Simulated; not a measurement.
**AlRu (Pm-3m) under biaxial strain in the (001) plane**

Wanted: the shifts of the zone-centre modes of AlRu (Pm-3m) with strain.

Program: an electronic-structure code. Level of theory: DFT LDA, scalar-relativistic, plane waves, PAW; PAW set soft_1. Results are calculated unless marked as measured.

### 1. The structure

It takes space group Pm-3m (No. 221, cubic). The conventional cell has a = 2.992 Å, b = 2.992 Å, c = 2.992 Å, α = 90.00°, β = 90.00°, γ = 90.00°. Nearest to Al lie 8 Ru at 2.59 Å. Nearest to Ru lie 8 Al at 2.59 Å. Farther neighbours are not listed.

### 2. A rough relaxation first

The start is far from rest, so a relaxation with loose tolerances brings it close first.

The input, input.yaml:

```yaml
crystal:
  lattice:
    - [2.9916, 0.0, 0.0]
    - [0.0, 2.9916, 0.0]
    - [0.0, 0.0, 2.9916]
  atoms:
    - { symbol: Al, position: [0.0, 0.0, 0.0] }
    - { symbol: Ru, position: [0.5, 0.5, 0.5] }
kpoints:
  mp_grid: { grid: [6, 6, 6] }
hamiltonian:
  xc: lda
  pseudopotentials: { kind: paw, paw: { folder: soft_1 }, xc_functional: pbe }
scf:
  occupations: { method: gaussian, width: 0.1 }
output:
  forces: true
  stress: true
  eigenvalues: true
relax:
  adjacent_minimum: "off"
  f_tol: 0.05
  max_steps: 80
  cell: { stress_tol: 0.5 }
```

Started as:

```bash
$ dft run input.yaml --threads 4 --pin off --max-ram 10240MiB --backend cpu --events-out ev --progress --plain --runs-dir out
```

Numbers of over 12 decimals in the logs are rounded to 6 here.

Output:

```text
The last accepted step is kept in <dir> (removed where the run ends without a failure and the disk answers)
Engine: dft, aarch64-unknown-linux-gnu
Pseudopotentials: kind: paw
Pseudopotential: Al, paw, valence charge 3, recommended cutoff 420 eV (normal), soft_1/Al.paw
Pseudopotential: Ru, paw, valence charge 16, recommended cutoff 420 eV (normal), soft_1/Ru.paw
Functional definition: SPW92
[...]
--- Relaxed structure (3 steps of the walk, 3 accepted, 1 SCFs on fresh bases) ---
  F+E_penalty+E_count = -6272.50711816 eV   max|allowed force component| = 2.095e-30 eV/Å   (the final SCF, on the basis selected at the relaxed cell)
  cell:  # Å, volume = 25.7839 Å³
    - [2.954265, 0, 0]
    - [0, 2.954265, 0]
    - [0, 0, 2.954265]
  atoms:
    - { symbol: Al, position: [0, 0, 0] }
    - { symbol: Ru, position: [0.5, 0.5, 0.5] }
[key lines of the parts left out:]
SCF converged after 7 iterations
Free energy (F): -6272.507118 eV
Fermi energy:    16.318206 eV
P = ⅓ Tr σ = -0.1820 GPa (-1.820 kbar)
```

The job ended after 0.85 s (4 threads of Arm Neoverse V2, shared host; peak memory 0.27 GiB; 2.3 s of CPU time).

Relaxation path:

| step | energy less that of the first step (eV) | largest force component (eV/Å) | pressure (GPa) | volume (Å³) |
| --- | --- | --- | --- | --- |
| 1 | 0.0000 | 0.0000 | -8.22 | 26.77 |
| 2 | -0.0257 | 0.0000 | 2.54 | 25.49 |
| 3 | -0.0276 | 0.0000 | -0.16 | 25.78 |
| 4* | -0.0268 | 0.0000 | -0.18 | 25.78 |

Relaxation steps marked * repeat the geometry before them on a plane-wave basis chosen anew for their cell, so energy and pressure can jump there.

Forces are held to the 48 operations that the run works with; a distortion that breaks them can't arise in this run.

| conventional cell, symmetrised | before | after | change |
| --- | --- | --- | --- |
| a (Å) | 2.992 | 2.954 | -1.2 % |
| b (Å) | 2.992 | 2.954 | -1.2 % |
| c (Å) | 2.992 | 2.954 | -1.2 % |
| volume (Å³/atom) | 13.39 | 12.89 | -3.7 % |

The relaxed structure:

```xyz
2
Lattice="2.9543 0.0000 0.0000 0.0000 2.9543 0.0000 0.0000 0.0000 2.9543" Properties=species:S:1:pos:R:3 pbc="T T T"
Al    0.0000    0.0000    0.0000
Ru    1.4771    1.4771    1.4771
```

This step gave:

- pressure: -0.1820 GPa
- volume per atom: 12.89 Å³
- gap on the k-mesh: 0 eV

In this step the volume went from 13.39 to 12.89 Å³/atom.

### 3. Relaxation

Harmonic phonons are second derivatives at a point where the forces vanish, and they are wanted at zero stress, so atoms and cell are relaxed first.

input.yaml, the sections that differ from step 2:

```yaml
crystal:
  lattice:
    - [2.9542653596, 0.0, 0.0]
    - [0.0, 2.9542653596, 0.0]
    - [0.0, 0.0, 2.9542653596]
  atoms:
    - { symbol: Al, position: [0.0, 0.0, 0.0] }
    - { symbol: Ru, position: [0.5, 0.5, 0.5] }
kpoints:
  mp_grid: { grid: [14, 14, 14] }
output:
  forces: true
  stress: true
  eigenvalues: true
  write_density: true
  write_potential: true
  elf: true
  volumetric_format: npy
relax:
  adjacent_minimum: "off"
  f_tol: 0.005
  max_steps: 80
  cell: { stress_tol: 0.05 }
# hamiltonian, scf: as in step 2
```

Output:

```text
[...]
Crystal: 2 atoms, lattice volume = 25.784 Å³
Basis set: ecut = 420 eV, 485 PW (Γ)
Bands: 14, of which v1, the nominal top of the filled ones, is band 10 counted from 1 (9 counted from 0)
Symmetry: 48 space group operations
[...]
k-points: 120 of 2744
[...]
SCF iter   1: F=—  HF=-6273.557465 eV  |F-HF|=—  |Δ(HF+E_count)|=         —  Δρ=1.18e-1  dr2=4.20e0  ethr=3.10e-3  ⟨swp⟩=4.8  Hψ=8558  notcnv=0
[...]
SCF iter   6: F=-6272.498955 eV  HF=-6272.498955 eV  |F-HF|=1.81e-8  |Δ(HF+E_count)|=   2.69e-7  Δρ=8.73e-6  dr2=2.01e-8  ethr=5.26e-10  ⟨swp⟩=9.1  Hψ=11337  notcnv=0
SCF 1 converged in 6 iterations: F = -6272.498955 eV  dr2 = 2.01e-8
[...]
relax step   1: F+E_penalty+E_count = -6272.49895498 eV  Δ(F+E_penalty+E_count) = +0.000e0 eV  max|allowed force component| = 4.487e-30 eV/Å  Δτ_max = 0.0000 Å  P = -0.103 GPa  Ω = 25.784 Å³  (6 SCF iters, dr2 threshold 1.00e-7 eV, accepted)
Crystal: 2 atoms, lattice volume = 25.771 Å³
[...]
SCF iter   7: F=-6272.498971 eV  HF=-6272.498971 eV  |F-HF|=1.82e-12  |Δ(HF+E_count)|=    0.00e0  Δρ=6.09e-10  dr2=4.82e-17  ethr=1.00e-12  ⟨swp⟩=2.2  Hψ=4964  notcnv=0
SCF 2 converged in 7 iterations: F = -6272.498971 eV  dr2 = 4.82e-17
relax step   2: F+E_penalty+E_count = -6272.49897065 eV  Δ(F+E_penalty+E_count) = -1.567e-5 eV  max|allowed force component| = 7.626e-30 eV/Å  Δτ_max = 0.0000 Å  P = +0.017 GPa  Ω = 25.771 Å³  energy of the carried Pulay correction = +1.210e-5 eV  (7 SCF iters, accepted)
[...]
SCF iter   1: F=—  HF=-6272.498961 eV  |F-HF|=—  |Δ(HF+E_count)|=         —  Δρ=6.75e-7  dr2=2.75e-11  ethr=1.67e-8  ⟨swp⟩=3.1  Hψ=13616  notcnv=0
eigensolver tolerance schedule: the retry pair's looser diagonalisation over-reported the residual by 115398.58 of it (diagonalisation noise at 1.64 of the residual, at the tolerance the schedule requests for it); recorded, not acted on — ethr = c·dr2/N_el stays at c = 1.0e-1
SCF iter   2: F=—  HF=-6272.498963 eV  |F-HF|=—  |Δ(HF+E_count)|=   2.27e-6  Δρ=3.31e-7  dr2=8.92e-12  ethr=1.00e-12  ⟨swp⟩=3.1  Hψ=3419  notcnv=0
[...]
SCF iter   7: F=-6272.498963 eV  HF=-6272.498963 eV  |F-HF|=0.00e0  |Δ(HF+E_count)|=    0.00e0  Δρ=6.20e-10  dr2=1.45e-16  ethr=1.00e-12  ⟨swp⟩=1.1  Hψ=3892  notcnv=0
SCF 3 converged in 7 iterations: F = -6272.498963 eV  dr2 = 1.45e-16
relax step   3: F+E_penalty+E_count = -6272.49896311 eV  Δ(F+E_penalty+E_count) = +7.531e-6 eV  max|allowed force component| = 1.104e-29 eV/Å  Δτ_max = 0.0000 Å  P = +0.017 GPa  Ω = 25.771 Å³  stress off target by 1.66e-2 GPa  SCF on the basis re-selected at this cell (its energy is not comparable with the rows above)  (7 SCF iters)
[...]
SCF converged after 7 iterations
Free energy (F): -6272.498963 eV
[...]
Internal energy: -6272.489969 eV  (E = F + TS)
E sigma→0 (E₀):  -6272.494466 eV
Entropy (-TS):   -0.008994 eV (-4.497 meV/atom)
Fermi energy:    16.468605 eV
[...]
--- Stress (GPa, compression-positive) ---
        0.016582      -0.000000       0.000000
       -0.000000       0.016582      -0.000000
        0.000000      -0.000000       0.016582
  P = ⅓ Tr σ = 0.0166 GPa (0.166 kbar)
--- Band table (eV; the first three rows and the last of 120) ---
  k-point 0: bands = [... 6 lower, 12.6734, 16.6701, 16.6701, 16.6701, 22.6816, 22.6816, 22.6816, 27.6833]
  k-point 1: bands = [... 6 lower, 12.7128, 16.5389, 16.5389, 16.6833, 22.2002, 22.8865, 22.8865, 27.4404]
  k-point 2: bands = [... 6 lower, 12.8128, 16.2052, 16.2052, 16.7203, 21.1734, 23.4409, 23.4409, 26.8126]
  k-point 119: bands = [... 6 lower, 11.6392, 18.1827, 18.1827, 19.1925, 20.6782, 20.6782, 20.6782, 25.4060]
--- Relaxed structure (2 steps of the walk, 2 accepted, 1 SCFs on fresh bases) ---
[...]
cell:  # Å, volume = 25.7706 Å³
    - [2.953757, 0.0, 0]
    - [0.0, 2.953757, 0]
    - [0, 0, 2.953757]
  atoms:
    - { symbol: Al, position: [0, 0, 0] }
    - { symbol: Ru, position: [0.500000, 0.500000, 0.500000] }
```

Run time: 1.9 s. Hardware: 4 threads; peak memory 0.34 GiB.

Little changed from the start: no atom moved by 0.005 Å and no cell edge by 0.1 %.

Numbers from this step:

| Item | Value |
| --- | --- |
| pressure | 0.01658 GPa |

Valence density in the ac plane at fractional y = 0.000, with atoms of Al within 0.2 Å of it. It is the smooth field of the valence electrons, not physical close to the nuclei.

Ten even steps from '0' (0.05 e/Å³) to '9' (0.30 e/Å³):
```
001467766776410
113577777777531
345788777788754
667888888888876
777888999988877
777789999998777
667789999998776
667789999998776
777789999998777
777888999988877
667888888888876
345788777788754
113577777777531
001467766776410
001367766776310
```
Columns run along a (3.0 Å), rows up along c (3.0 Å). Atoms in or near the plane, at fractional coordinates: Al at (0.00, 0.00).

ELF in the ac plane at fractional y = 0.000, with atoms of Al within 0.2 Å of it. It is the smooth field of the valence electrons, not physical close to the nuclei.

Values, 15 rows by 15 columns:
```
0.14 0.04 0.02 0.12 0.32 0.43 0.43 0.41 0.41 0.43 0.43 0.32 0.12 0.02 0.04
0.00 0.02 0.07 0.24 0.42 0.47 0.44 0.41 0.41 0.44 0.47 0.42 0.24 0.07 0.02
0.09 0.12 0.24 0.40 0.49 0.48 0.44 0.40 0.40 0.44 0.48 0.49 0.40 0.24 0.12
0.27 0.32 0.42 0.49 0.50 0.46 0.42 0.39 0.39 0.42 0.46 0.50 0.49 0.42 0.32
0.41 0.43 0.47 0.48 0.46 0.43 0.39 0.37 0.37 0.39 0.43 0.46 0.48 0.47 0.43
0.43 0.43 0.44 0.44 0.42 0.39 0.37 0.36 0.36 0.37 0.39 0.42 0.44 0.44 0.43
0.41 0.41 0.41 0.40 0.39 0.37 0.36 0.35 0.35 0.36 0.37 0.39 0.40 0.41 0.41
0.41 0.41 0.41 0.40 0.39 0.37 0.36 0.35 0.35 0.36 0.37 0.39 0.40 0.41 0.41
0.43 0.43 0.44 0.44 0.42 0.39 0.37 0.36 0.36 0.37 0.39 0.42 0.44 0.44 0.43
0.41 0.43 0.47 0.48 0.46 0.43 0.39 0.37 0.37 0.39 0.43 0.46 0.48 0.47 0.43
0.27 0.32 0.42 0.49 0.50 0.46 0.42 0.39 0.39 0.42 0.46 0.50 0.49 0.42 0.32
0.09 0.12 0.24 0.40 0.49 0.48 0.44 0.40 0.40 0.44 0.48 0.49 0.40 0.24 0.12
0.00 0.02 0.07 0.24 0.42 0.47 0.44 0.41 0.41 0.44 0.47 0.42 0.24 0.07 0.02
0.14 0.04 0.02 0.12 0.32 0.43 0.43 0.41 0.41 0.43 0.43 0.32 0.12 0.02 0.04
0.61 0.14 0.00 0.09 0.27 0.41 0.43 0.41 0.41 0.43 0.41 0.27 0.09 0.00 0.14
```
Columns run along a (3.0 Å), rows up along c (3.0 Å). Atoms in or near the plane, at fractional coordinates: Al at (0.00, 0.00).

Electrostatic potential energy in the ac plane at fractional y = 0.000, with atoms of Al within 0.2 Å of it. With pseudopotentials it is smooth inside the atoms' cores, unlike the true potential.

Ten even steps from '0' (-1 eV) to '9' (28 eV):
```
994003566530049
541014566541014
100035666653000
001345666654310
334556666665543
555666666666655
666666666666666
666666666666666
555666666666655
334556666665543
001345666654310
100035666653000
541014566541014
994003566530049
995103566530159
```
Columns run along a (3.0 Å; values clipped at the 3rd and 97th percentile), rows up along c (3.0 Å). Atoms in or near the plane, at fractional coordinates: Al at (0.00, 0.00).

In this step the volume went from 12.89 to 12.89 Å³/atom.

### 4. Tight relaxation

Phonons need small forces and stress, so the relaxation is finished with tight tolerances on 16×16×16 k points.

The input, input.yaml:

```yaml
crystal:
  lattice:
    - [2.9537570675, 0.0, 0.0]
    - [0.0, 2.9537570675, 0.0]
    - [0.0, 0.0, 2.9537570675]
  atoms:
    - { symbol: Al, position: [0.0, 0.0, 0.0] }
    - { symbol: Ru, position: [0.5, 0.5, 0.5] }
kpoints:
  mp_grid: { grid: [16, 16, 16] }
hamiltonian:
  xc: lda
  pseudopotentials: { kind: paw, paw: { folder: soft_1 }, xc_functional: pbe }
scf:
  occupations: { method: methfessel_paxton, width: 0.2 }
output:
  forces: true
  stress: true
  eigenvalues: true
relax:
  adjacent_minimum: "off"
  f_tol: 0.001
  max_steps: 60
  cell: { stress_tol: 0.01 }
```

Output:

```text
[...]
Crystal: 2 atoms, lattice volume = 25.771 Å³
Basis set: ecut = 420 eV, 485 PW (Γ)
Bands: 14, of which v1, the nominal top of the filled ones, is band 10 counted from 1 (9 counted from 0)
Symmetry: 48 space group operations
[...]
k-points: 165 of 4096
[...]
k-point 164: bands = [... 6 lower, 11.6418, 18.1819, 18.1819, 19.1984, 20.6801, 20.6801, 20.6801, 25.4114]
--- Relaxed structure (2 steps of the walk, 2 accepted, 1 SCFs on fresh bases) ---
[...]
cell:  # Å, volume = 25.7675 Å³
    - [2.953638, 0, 0.0]
    - [0, 2.953638, 0.0]
    - [0.0, 0.0, 2.953638]
  atoms:
    - { symbol: Al, position: [0.0, 0, 0] }
    - { symbol: Ru, position: [0.5, 0.5, 0.5] }
[key lines of the parts left out:]
SCF converged after 5 iterations
Free energy (F): -6272.498310 eV
Fermi energy:    16.489459 eV
P = ⅓ Tr σ = 0.0037 GPa (0.037 kbar)
```

Wall time 2.1 s (4 threads); peak memory 0.36 GiB.

Little changed from the start: no atom moved by 0.005 Å and no cell edge by 0.1 %.

This step gave:

- pressure: 0.003690 GPa
- volume per atom: 12.88 Å³

The forces vanish by symmetry and the pressure is 0.004 GPa, within the tolerances set. The cell now holds 12.88 Å³/atom.

### 5. Zone-centre response at rest

The force constants come from the linear response of the density to a displacement.

The modes at rest are the reference of the series.

input.yaml, the sections that differ from step 4:

```yaml
crystal:
  lattice:
    - [2.9536383619, 0.0, 0.0]
    - [0.0, 2.9536383619, 0.0]
    - [0.0, 0.0, 2.9536383619]
  atoms:
    - { symbol: Al, position: [0.0, 0.0, 0.0] }
    - { symbol: Ru, position: [0.5, 0.5, 0.5] }
output:
  eigenvalues: true
phonons:
  method: dfpt
# kpoints, hamiltonian, scf: as in step 4
# relax: removed
```

Output:

```text
[...]
Crystal: 2 atoms, lattice volume = 25.767 Å³
Basis set: ecut = 420 eV, 485 PW (Γ), exchange–correlation on 40×40×40 points (8 copies of the dense FFT grid, shifted against one another)
Bands: 14, of which v1, the nominal top of the filled ones, is band 10 counted from 1 (9 counted from 0)
Symmetry: 48 space group operations
k-points: 405 of 4096 (irreducible under 8 space group operations, time reversal used)
[...]
SCF iter   1: F=—  HF=-6273.554715 eV  |F-HF|=—  |Δ(HF+E_count)|=         —  Δρ=1.17e-1  dr2=4.14e0  ethr=3.10e-3  ⟨swp⟩=4.8  Hψ=27769  notcnv=0
[...]
SCF iter   8: F=-6272.498311 eV  HF=-6272.498311 eV  |F-HF|=1.82e-12  |Δ(HF+E_count)|=  1.46e-11  S|Δr|=    0.00e0  Δρ=9.00e-8  dr2=8.81e-13  ethr=1.00e-12  ⟨swp⟩=5.5  Hψ=22174  notcnv=0
SCF 1 converged in 8 iterations: F = -6272.498311 eV  dr2 = 8.81e-13
[...]
DFPT response loops at Γ: preconditioner auto → Kerker (q_TF=auto, 2.593 Å⁻¹) (partly filled bands, converged f_vac=0.000); β = 1.00, the filter's whole step (`scf.mixing.beta` (0.50) is not read by the response loops under this deck's `scf.mixing.preconditioner`; to damp them name `kerker` or `kerker_dos`, under which they read `scf.mixing.beta`, and type it under 1.00, their step now; both keys bind the ground state too); Broyden in place of MSR1
SCF converged after 8 iterations
[...]
Free energy (F): -6272.498311 eV
[...]
Internal energy: -6272.496979 eV  (E = F + TS)
E sigma→0 (E₀):  -6272.497978 eV
Entropy (-TS):   -0.001332 eV (-0.666 meV/atom)
Fermi energy:    16.489459 eV
[...]
--- Band table (eV; the first three rows and the last of 405) ---
  k-point 0: bands = [... 6 lower, 12.6721, 16.6737, 16.6737, 16.6737, 22.6860, 22.6860, 22.6860, 27.6867]
  k-point 1: bands = [... 6 lower, 12.7028, 16.5721, 16.5721, 16.6838, 22.3083, 22.8439, 22.8439, 27.4989]
  k-point 2: bands = [... 6 lower, 12.7799, 16.3046, 16.3046, 16.7127, 21.4511, 23.2805, 23.2805, 26.9979]
  k-point 404: bands = [... 6 lower, 11.6418, 18.1819, 18.1819, 19.1984, 20.6801, 20.6801, 20.6801, 25.4114]
--- Phonons (Γ-DFPT): 2 representative perturbations + reference, on 405 of 4096 k-points (Σ response iterations 6) ---
  k mesh reduced under 8 symmetry operations, with k and −k counted as one. Each operation leaves every solved perturbation unchanged. A smaller set is not used because it would not reduce the number of displacements times k-points to solve
  ASR residual: 7.598e-5 → 0.000e0 eV/Å²; symmetrization residual: 2.121e-6 eV/Å²
  ASR residual per site (eV/Å²): 8.81e-6 7.60e-5
  Γ frequencies (cm⁻¹): 0.00 0.00 0.00 325.35 325.35 325.35
  non-analytic LO–TO correction: not included (Born effective charges unavailable; polar crystals: no LO–TO splitting at Γ)
```

It took 6.9 s on 4 threads; peak memory 0.65 GiB.

The column dr2 measures how far the density is from self-consistency, as an energy; F and HF (Harris–Foulkes) agree once it is small.

This step gave:

| Property | Result |
| --- | --- |
| sum-rule residual before enforcement | 7.60e-5 eV/Å² |
| point group | m-3m |
| highest optical mode at the zone centre (no LO-TO term) | 325.4 cm⁻¹ |
| lowest optical zone-centre mode | 325.4 cm⁻¹ |

Patterns of degenerate modes are one choice out of their space. Modes at Γ, with each element's share of the kinetic energy:

| mode | frequency (cm⁻¹) | symmetry | Al % | Ru % |
| --- | --- | --- | --- | --- |
| 1 | 0.0 | acoustic | 21 | 79 |
| 2 | 0.0 | acoustic | 21 | 79 |
| 3 | 0.0 | acoustic | 21 | 79 |
| 4 | 325.4 | T1u | 79 | 21 |
| 5 | 325.4 | T1u | 79 | 21 |
| 6 | 325.4 | T1u | 79 | 21 |

Displacements in mode 6 (325.4 cm⁻¹), the largest set to 1:
```
Al1  0.00  0.00  1.00
Ru2  0.00  0.00 -0.27
```

Before it was imposed, the acoustic sum rule was missed by 7.6e-5 eV/Å². Small misses are needed for a sound result but don't prove that mesh and cutoff are converged. The lowest optical mode is real, 325 cm⁻¹.

### 6. Relaxation of a member: biaxial strain of +4 % in the (001) plane

The cell takes a biaxial strain of +4 % in the (001) plane. The strained lengths are held, while the rest of the cell and the atoms relax.

input.yaml, the sections that differ from step 5:

```yaml
crystal:
  lattice:
    - [3.0717838963, 0.0, 0.0]
    - [0.0, 3.0717838963, 0.0]
    - [0.0, 0.0, 2.876155131]
  atoms:
    - { symbol: Al, position: [0.0, 0.0, 0.0] }
    - { symbol: Ru, position: [0.5, 0.5, 0.5] }
output:
  forces: true
  stress: true
  eigenvalues: true
relax:
  adjacent_minimum: "off"
  f_tol: 0.001
  max_steps: 60
  cell: { stress_tol: 0.01, fix: [a, b, gamma] }
# kpoints, hamiltonian, scf: as in step 5
# phonons: removed
```

Output:

```text
[...]
Crystal: 2 atoms, lattice volume = 27.139 Å³
Basis set: ecut = 420 eV, 537 PW (Γ)
Bands: 14, of which v1, the nominal top of the filled ones, is band 10 counted from 1 (9 counted from 0)
Symmetry: 16 space group operations
[...]
k-points: 405 of 4096
[...]
k-point 404: bands = [... 6 lower, 11.1307, 16.9537, 17.4531, 18.0846, 19.5816, 19.5816, 20.0294, 23.4289]
--- Relaxed structure (5 steps of the walk, 5 accepted, 2 SCFs on fresh bases) ---
[...]
cell:  # Å, volume = 26.9310 Å³
    - [3.0717838963, 0.0, 0.0]
    - [0.0, 3.0717838963, 0.0]
    - [0.0, 0.0, 2.854113]
  atoms:
    - { symbol: Al, position: [0, 0, 0.0] }
    - { symbol: Ru, position: [0.5, 0.5, 0.5] }
[key lines of the parts left out:]
SCF converged after 5 iterations
Free energy (F): -6272.411538 eV
Fermi energy:    15.657846 eV
P = ⅓ Tr σ = -8.6821 GPa (-86.821 kbar)
```

Wall time 11 s (4 threads); peak memory 0.44 GiB; 43 s of CPU time.

The steps of the relaxation:

| step | energy less that of the first step (eV) | largest force component (eV/Å) | pressure (GPa) | volume (Å³) |
| --- | --- | --- | --- | --- |
| 1 | 0.0000 | 0.0000 | -10.26 | 27.14 |
| 2 | -0.0018 | 0.0000 | -8.07 | 26.85 |
| 3 | -0.0020 | 0.0000 | -8.70 | 26.93 |
| 4 | -0.0020 | 0.0000 | -8.68 | 26.93 |
| 5* | -0.0018 | 0.0000 | -8.69 | 26.93 |
| 6 | -0.0018 | 0.0000 | -8.68 | 26.93 |
| 7* | -0.0018 | 0.0000 | -8.68 | 26.93 |

Relaxation steps marked * repeat the geometry before them on a plane-wave basis chosen anew for their cell, so energy and pressure can jump there.

The run keeps the 16 symmetry operations that it works with, so distortions that break them were not tested.

| conventional cell, symmetrised | before | after | change |
| --- | --- | --- | --- |
| a (Å) | 3.072 | 3.072 | -0.0 % |
| b (Å) | 3.072 | 3.072 | -0.0 % |
| c (Å) | 2.876 | 2.854 | -0.8 % |
| volume (Å³/atom) | 13.57 | 13.47 | -0.8 % |

Final coordinates:

```xyz
2
Lattice="3.0718 0.0000 0.0000 0.0000 3.0718 0.0000 0.0000 0.0000 2.8541" Properties=species:S:1:pos:R:3 pbc="T T T"
Al    0.0000    0.0000    0.0000
Ru    1.5359    1.5359    1.4271
```

This step gave:

| Quantity | Value |
| --- | --- |
| pressure | -8.682 GPa |
| volume per atom | 13.47 Å³ |

The forces vanish by symmetry.

The cell shrank by 0.8 % in volume.

(Continued in part 2 of 2.)

[Logs are printed without paths, hosts, clocks, repeated set-up lines and the standing remarks that a program may print on its own settings, such as how far it seeks lower states.]

[Hosts, paths, dates, database ids (printed as entryN), source tags and the programs' standing remarks are cut or masked in the printed files.]
